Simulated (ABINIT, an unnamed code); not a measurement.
# PbI2 (P-3m1): G0W0 with ABINIT, start to end

How does a plane-wave GW calculation on PbI2 (P-3m1) run from the first input to the gap?

Main program and level: ABINIT 10.8.3; PBE and many-body steps on it, plane waves.

## (1) The structure

The structure is trigonal, space group P-3m1 (No. 164). The conventional cell has a = 4.555 Å, b = 4.555 Å, c = 6.977 Å, α = 90.00°, β = 90.00°, γ = 120.00°. Nearest to Pb lie 6 I at 3.21 Å. I has 3 Pb at 3.21 Å nearest. Farther neighbours and most contacts between anions are not listed.

The cell and positions come from the Crystallography Open Database and are kept as given unless a step says otherwise. Spin-orbit coupling is left out unless a step names it.

## (2) Ground state

This step: ABINIT 10.8.3; DFT, PBE, plane waves, norm-conserving pseudopotentials.

The ground-state density comes first.

The input, run.abi:

```
acell 3*1.0 Angstrom
rprim 
  4.554999999978 0.000000000005 0.000000000000
  -2.277499999993 3.944745714217 0.000000000000
  0.000000000000 0.000000000000 6.977000000000
ntypat 2
znucl 82 53
natom 3
typat 1 2 2
xred 
  0.000000000000 0.000000000000 0.000000000000
  0.333333333333 0.666666666667 0.265000000000
  0.666666666667 0.333333333333 0.735000000000
pp_dirpath "pseudos"
pseudos "Pb.upf, I.upf"
ecut 34
ngkpt 6 6 4
nshiftk 1
shiftk 0 0 0
kptopt 1
chksymbreak 0
nband 41
occopt 1
tolvrs 1e-10
nstep 60
prtwf 0
optforces 0
optstress 0
indata_prefix "in"
outdata_prefix "out"
tmpdata_prefix "tmp"
```

Launch:

```sh
> OMP_NUM_THREADS=1 mpirun -n 4 abinit run.abi > log
```

Numbers of over 12 decimals in the logs are rounded to 6 here.

The log of the run:

```text
.Version 10.8.3 of ABINIT. v10.8.2 released Aug 2026.

 Symmetries : space group P-3 m 1 (#164); Bravais hP (primitive hexag.)
================================================================================
 Values of the parameters that define the memory need of the present run
     intxc =       0    ionmov =       0      iscf =       7    lmnmax =       8
     lnmax =       8     mgfft =      72  mpssoang =       4    mqgrid =    3461
     natom =       3  nloc_mem =       1    nspden =       1   nspinor =       1
    nsppol =       1      nsym =      12    n1xccc =    2501    ntypat =       2
    occopt =       1   xclevel =       2
-    mband =          41        mffmem =           1         mkmem =           6
       mpw =        8025          nfft =      165888          nkpt =          24
================================================================================
  Rough estimation (10% accuracy) of disk space for files :
================================================================================

--------------------------------------------------------------------------------
------------- Echo of variables that govern the present computation ------------
--------------------------------------------------------------------------------
 -outvars: echo values of preprocessed input variables --------
            acell      1.8897261259E+00  1.8897261259E+00  1.8897261259E+00 Bohr

      chksymbreak           0
             ecut      3.40000000E+01 Hartree
-          fftalg         312

              ixc     -101130
              kpt      0.00000000E+00  0.00000000E+00  0.00000000E+00
                       1.66666667E-01  0.00000000E+00  0.00000000E+00
                       3.33333333E-01  0.00000000E+00  0.00000000E+00
                       5.00000000E-01  0.00000000E+00  0.00000000E+00
                       1.66666667E-01  1.66666667E-01  0.00000000E+00
                       3.33333333E-01  1.66666667E-01  0.00000000E+00
                       3.33333333E-01  3.33333333E-01  0.00000000E+00
                       0.00000000E+00  0.00000000E+00  2.50000000E-01
                       1.66666667E-01  0.00000000E+00  2.50000000E-01
   [... 13 further rows ...]
                       3.33333333E-01  1.66666667E-01  5.00000000E-01
                       3.33333333E-01  3.33333333E-01  5.00000000E-01
         kptrlatt        6    0    0      0    6    0      0    0    4
          kptrlen      5.16462150E+01
P           mkmem           6
            natom           3
            nband          41
            ngfft          48      48      72
             nkpt          24
            nstep          60
             nsym          12
           ntypat           2
              occ      2.000000  2.000000  2.000000  2.000000  2.000000  2.000000
                       2.000000  2.000000  2.000000  2.000000  2.000000  2.000000
                       2.000000  2.000000  2.000000  2.000000  2.000000  2.000000
                       2.000000  2.000000  2.000000  2.000000  2.000000  2.000000
                       2.000000  2.000000  2.000000  2.000000  2.000000  2.000000
                       2.000000  2.000000  2.000000  2.000000  2.000000  2.000000
                       0.000000  0.000000  0.000000  0.000000  0.000000
        optforces           0
        optstress           0
            prtwf           0
            rprim      4.5550000000E+00  5.0000000000E-12  0.0000000000E+00
[...]
spgroup         164

           tolvrs      1.00000000E-10

             xred      0.0000000000E+00  0.0000000000E+00  0.0000000000E+00
[...]
znucl       82.00000   53.00000

================================================================================

 chkinp: Checking input parameters for consistency.

================================================================================
== DATASET  1 ==================================================================
-   mpi_nproc: 4, omp_nthreads: 1 (-1 if OMP is not activated)

--- !DatasetInfo
iteration_state: {dtset: 1, }
dimensions: {natom: 3, nkpt: 24, mband: 41, nsppol: 1, nspinor: 1, nspden: 1, mpw: 8025, }
cutoff_energies: {ecut:  34.0, pawecutdg:  -1.0, }
electrons: {nelect:   7.20000000E+01, charge:   0.00000000E+00, occopt:   1.00000000E+00, tsmear:   1.00000000E-02, }

 Real(R)+Recip(G) space primitive vectors, cartesian coordinates (Bohr,Bohr^-1):
 R(1)=  8.6077025  0.0000000  0.0000000  G(1)=  0.1161750  0.0670737  0.0000000
 R(2)= -4.3038513  7.4544890  0.0000000  G(2)=  0.0000000  0.1341474  0.0000000
 R(3)=  0.0000000  0.0000000 13.1846192  G(3)=  0.0000000  0.0000000  0.0758460
 Unit cell volume ucvol=  8.4600459E+02 bohr^3
 Angles (23,13,12)=  9.00000000E+01  9.00000000E+01  1.20000000E+02 degrees

 getcut: wavevector=  0.0000  0.0000  0.0000  ngfft=  48  48  72
         ecut(hartree)=     34.000   => boxcut(ratio)=   2.08046

--- Pseudopotential description ------------------------------------------------
- Pb Generated using ONCVPSP code by D. R. Hamann
- 82.00000  22.00000  220131                  znucl, zion, pspdat
12 -101130 3 -1 1692                          pspcod,pspxc,lmax,lloc,mmax
     nproj     2     2     2     1
  pspatm : epsatm=   27.21822286
         --- l  ekb(1:nproj) -->
[...]
3    9.337611
 pspatm: atomic psp has been read  and splines computed

- I Generated using ONCVPSP code by D. R. Hamann
- 53.00000  25.00000  220131                  znucl, zion, pspdat
12 -101130 3 -1 1188                          pspcod,pspxc,lmax,lloc,mmax
     nproj     2     2     2     2
  pspatm : epsatm=   25.72445091
         --- l  ekb(1:nproj) -->
[...]
pspatm: atomic psp has been read  and splines computed

   5.66403298E+03                                ecore*ucvol(ha*bohr**3)
--------------------------------------------------------------------------------

_setup2: Arith. and geom. avg. npw (full set) are    8011.590    8011.586

================================================================================

--- !BeginCycle
iteration_state: {dtset: 1, }
solver: {iscf: 7, nstep: 60, nline: 4, wfoptalg: 0, }
tolerances: {tolvrs: 1.00E-10, }

     iter   Etot(hartree)      deltaE(h)  residm     vres2
 ETOT  1  -833.00231856157    -8.330E+02 1.084E+00 4.338E+02
 ETOT  2  -834.90180338063    -1.899E+00 7.595E-03 1.570E+01
 ETOT  3  -834.90477335230    -2.970E-03 1.826E-03 1.889E+00
 ETOT  4  -834.90510769772    -3.343E-04 5.393E-04 7.456E-01
 ETOT  5  -834.90522644409    -1.187E-04 1.639E-04 5.056E-02
 ETOT  6  -834.90522750165    -1.058E-06 8.121E-05 1.116E-02
 ETOT  7  -834.90522780638    -3.047E-07 5.874E-05 1.444E-03
 ETOT  8  -834.90522786027    -5.388E-08 5.852E-05 1.659E-04
 ETOT  9  -834.90522786890    -8.633E-09 3.703E-05 1.415E-05
 ETOT 10  -834.90522786935    -4.491E-10 3.353E-05 2.709E-07
 ETOT 11  -834.90522786940    -5.627E-11 1.973E-05 3.194E-09
 ETOT 12  -834.90522786936     4.945E-11 1.704E-05 1.802E-10
 ETOT 13  -834.90522786940    -4.616E-11 9.652E-06 1.943E-11

 At SCF step   13       vres2   =  1.94E-11 < tolvrs=  1.00E-10 =>converged.

--- !ResultsGS
iteration_state: {dtset: 1, }
comment   : Summary of ground state results
lattice_vectors:
- [  8.6077025,   0.0000000,   0.0000000, ]
- [ -4.3038513,   7.4544890,   0.0000000, ]
- [  0.0000000,   0.0000000,  13.1846192, ]
lattice_lengths: [   8.60770,    8.60770,   13.18462, ]
lattice_angles: [ 90.000,  90.000, 120.000, ] # degrees, (23, 13, 12)
lattice_volume:   8.4600459E+02
convergence: {deltae: -4.616E-11, res2:  1.943E-11, residm:  9.652E-06, diffor:  0.000E+00, }
etotal    :  -8.34905228E+02
entropy   :   0.00000000E+00
fermie    :   1.45798531E-01
cartesian_stress_tensor: null
pressure_GPa: null
xred      :
- [  0.0000E+00,   0.0000E+00,   0.0000E+00, Pb]
- [  3.3333E-01,   6.6667E-01,   2.6500E-01,  I]
- [  6.6667E-01,   3.3333E-01,   7.3500E-01,  I]
cartesian_forces: null
force_length_stats: {min: null, max: null, mean: null, }

 Integrated electronic density in atomic spheres:
 ------------------------------------------------
 Atom  Sphere_radius  Integrated_density
[...]
2        2.00000         20.72750398
    3        2.00000         20.72750398
================================================================================

 ----iterations are completed or convergence reached----

 Mean square residual over all n,k,spin=   10.894E-09; max=  96.516E-07
 reduced coordinates (array xred) for    3 atoms
       0.000000000000      0.000000000000      0.000000000000
       0.333333333333      0.666666666667      0.265000000000
       0.666666666667      0.333333333333      0.735000000000
 rms dE/dt=  0.0000E+00; max dE/dt=  0.0000E+00; dE/dt below (all hartree)
    1       0.000000000000      0.000000000000      0.000000000000
    2       0.000000000000      0.000000000000      0.000000000000
    3       0.000000000000      0.000000000000      0.000000000000

 cartesian coordinates (angstrom) at end:
    1      0.000000     0.000000     0.000000
    2     -2.67e-12     2.629830     1.848905
    3      2.277500     1.314915     5.128095
 length scales=  1.889726125908  1.889726125908  1.889726125908 bohr
              =  1.000000000000  1.000000000000  1.000000000000 angstroms
 prteigrs : about to open file out_EIG
 Fermi (or HOMO) energy (hartree) =   0.14580   Average Vxc (hartree)=  -0.31568
 Eigenvalues (hartree) for nkpt=  24  k points:
 kpt#   1, nband= 41, wtk=  0.00694, kpt=  0.0000  0.0000  0.0000 (reduced coord)
  -6.29119   -6.29116   -4.96319   -4.33282   -4.33278   -4.33273   -4.33273   -4.33269
  -4.33269   -2.82048   -2.82039   -2.82039   -1.46200   -1.46197   -1.46197   -1.46101
  -1.46101   -1.46050   -1.46050   -1.45974   -1.45942   -1.45942   -0.44660   -0.44660
  -0.44607   -0.44579   -0.44579   -0.30393   -0.27673   -0.10752    0.10351    0.10819
   0.10819    0.11148    0.11148    0.11960    0.23688    0.26993    0.26993    0.38184
   0.42292
 prteigrs : prtvol=0 or 1, do not print more k-points.

--- !EnergyTerms
iteration_state     : {dtset: 1, }
comment             : Components of total free energy in Hartree
kinetic             :  2.68710000128329E+02
hartree             :  3.12403823577424E+02
xc                  : -1.13202784043240E+02
Ewald energy        : -3.64183929011416E+02
psp_core            :  6.69503811814990E+00
local_psp           : -9.46646665652694E+02
non_local_psp       :  1.31928901404667E+00
total_energy        : -8.34905227869401E+02
total_energy_eV     : -2.27189286343431E+04
band_energy         : -1.37959483645715E+02

== END DATASET(S) ==============================================================
================================================================================

 -outvars: echo values of variables after computation  --------
           etotal     -8.3490522787E+02
            nband          41
             nkpt          24
          spgroup         164
 [... the other variables as echoed above ...]

 Calculation completed.
```

Wall time 2 min (4 MPI ranks of Arm Neoverse V1, shared host); peak memory 0.5 GiB; 7.9 min of CPU time.

Numbers from this step:

```yaml
total_energy: -22718.9286 eV
gap: 2.233 eV
k_of_the_valence_top: 0, 0, 0.5
k_of_the_conduction_bottom: 0, 0, 0.5
least_direct_gap: 2.233 eV
```

The gap is direct, at (0.000, 0.000, 0.500).

(Part 1 of 3 ends here.)

[Paths, hosts, dates, memory and timing lines, banners, echoed tables and standing remarks are left out of the program output.]

[Logs are printed without paths, hosts, clocks, repeated set-up lines and the standing remarks that a program may print on its own settings, such as how far it seeks lower states.]

[Runs of the session that timed out or met a known fault of the program may be left out.]

[Hosts, paths, dates, database ids (printed as entryN), source tags and the programs' standing remarks are cut or masked in the printed files.]

[G0W0 gaps are taken among the corrected bands and points alone; a level outside them can change the order at an edge.]

[Where the unnamed code stands beside ABINIT at settings called matched, ABINIT's density can come from a denser mesh and the files from another edition; pairs whose starting gaps differed by over 0.03 eV were left out, so agreement reads better than it is.]
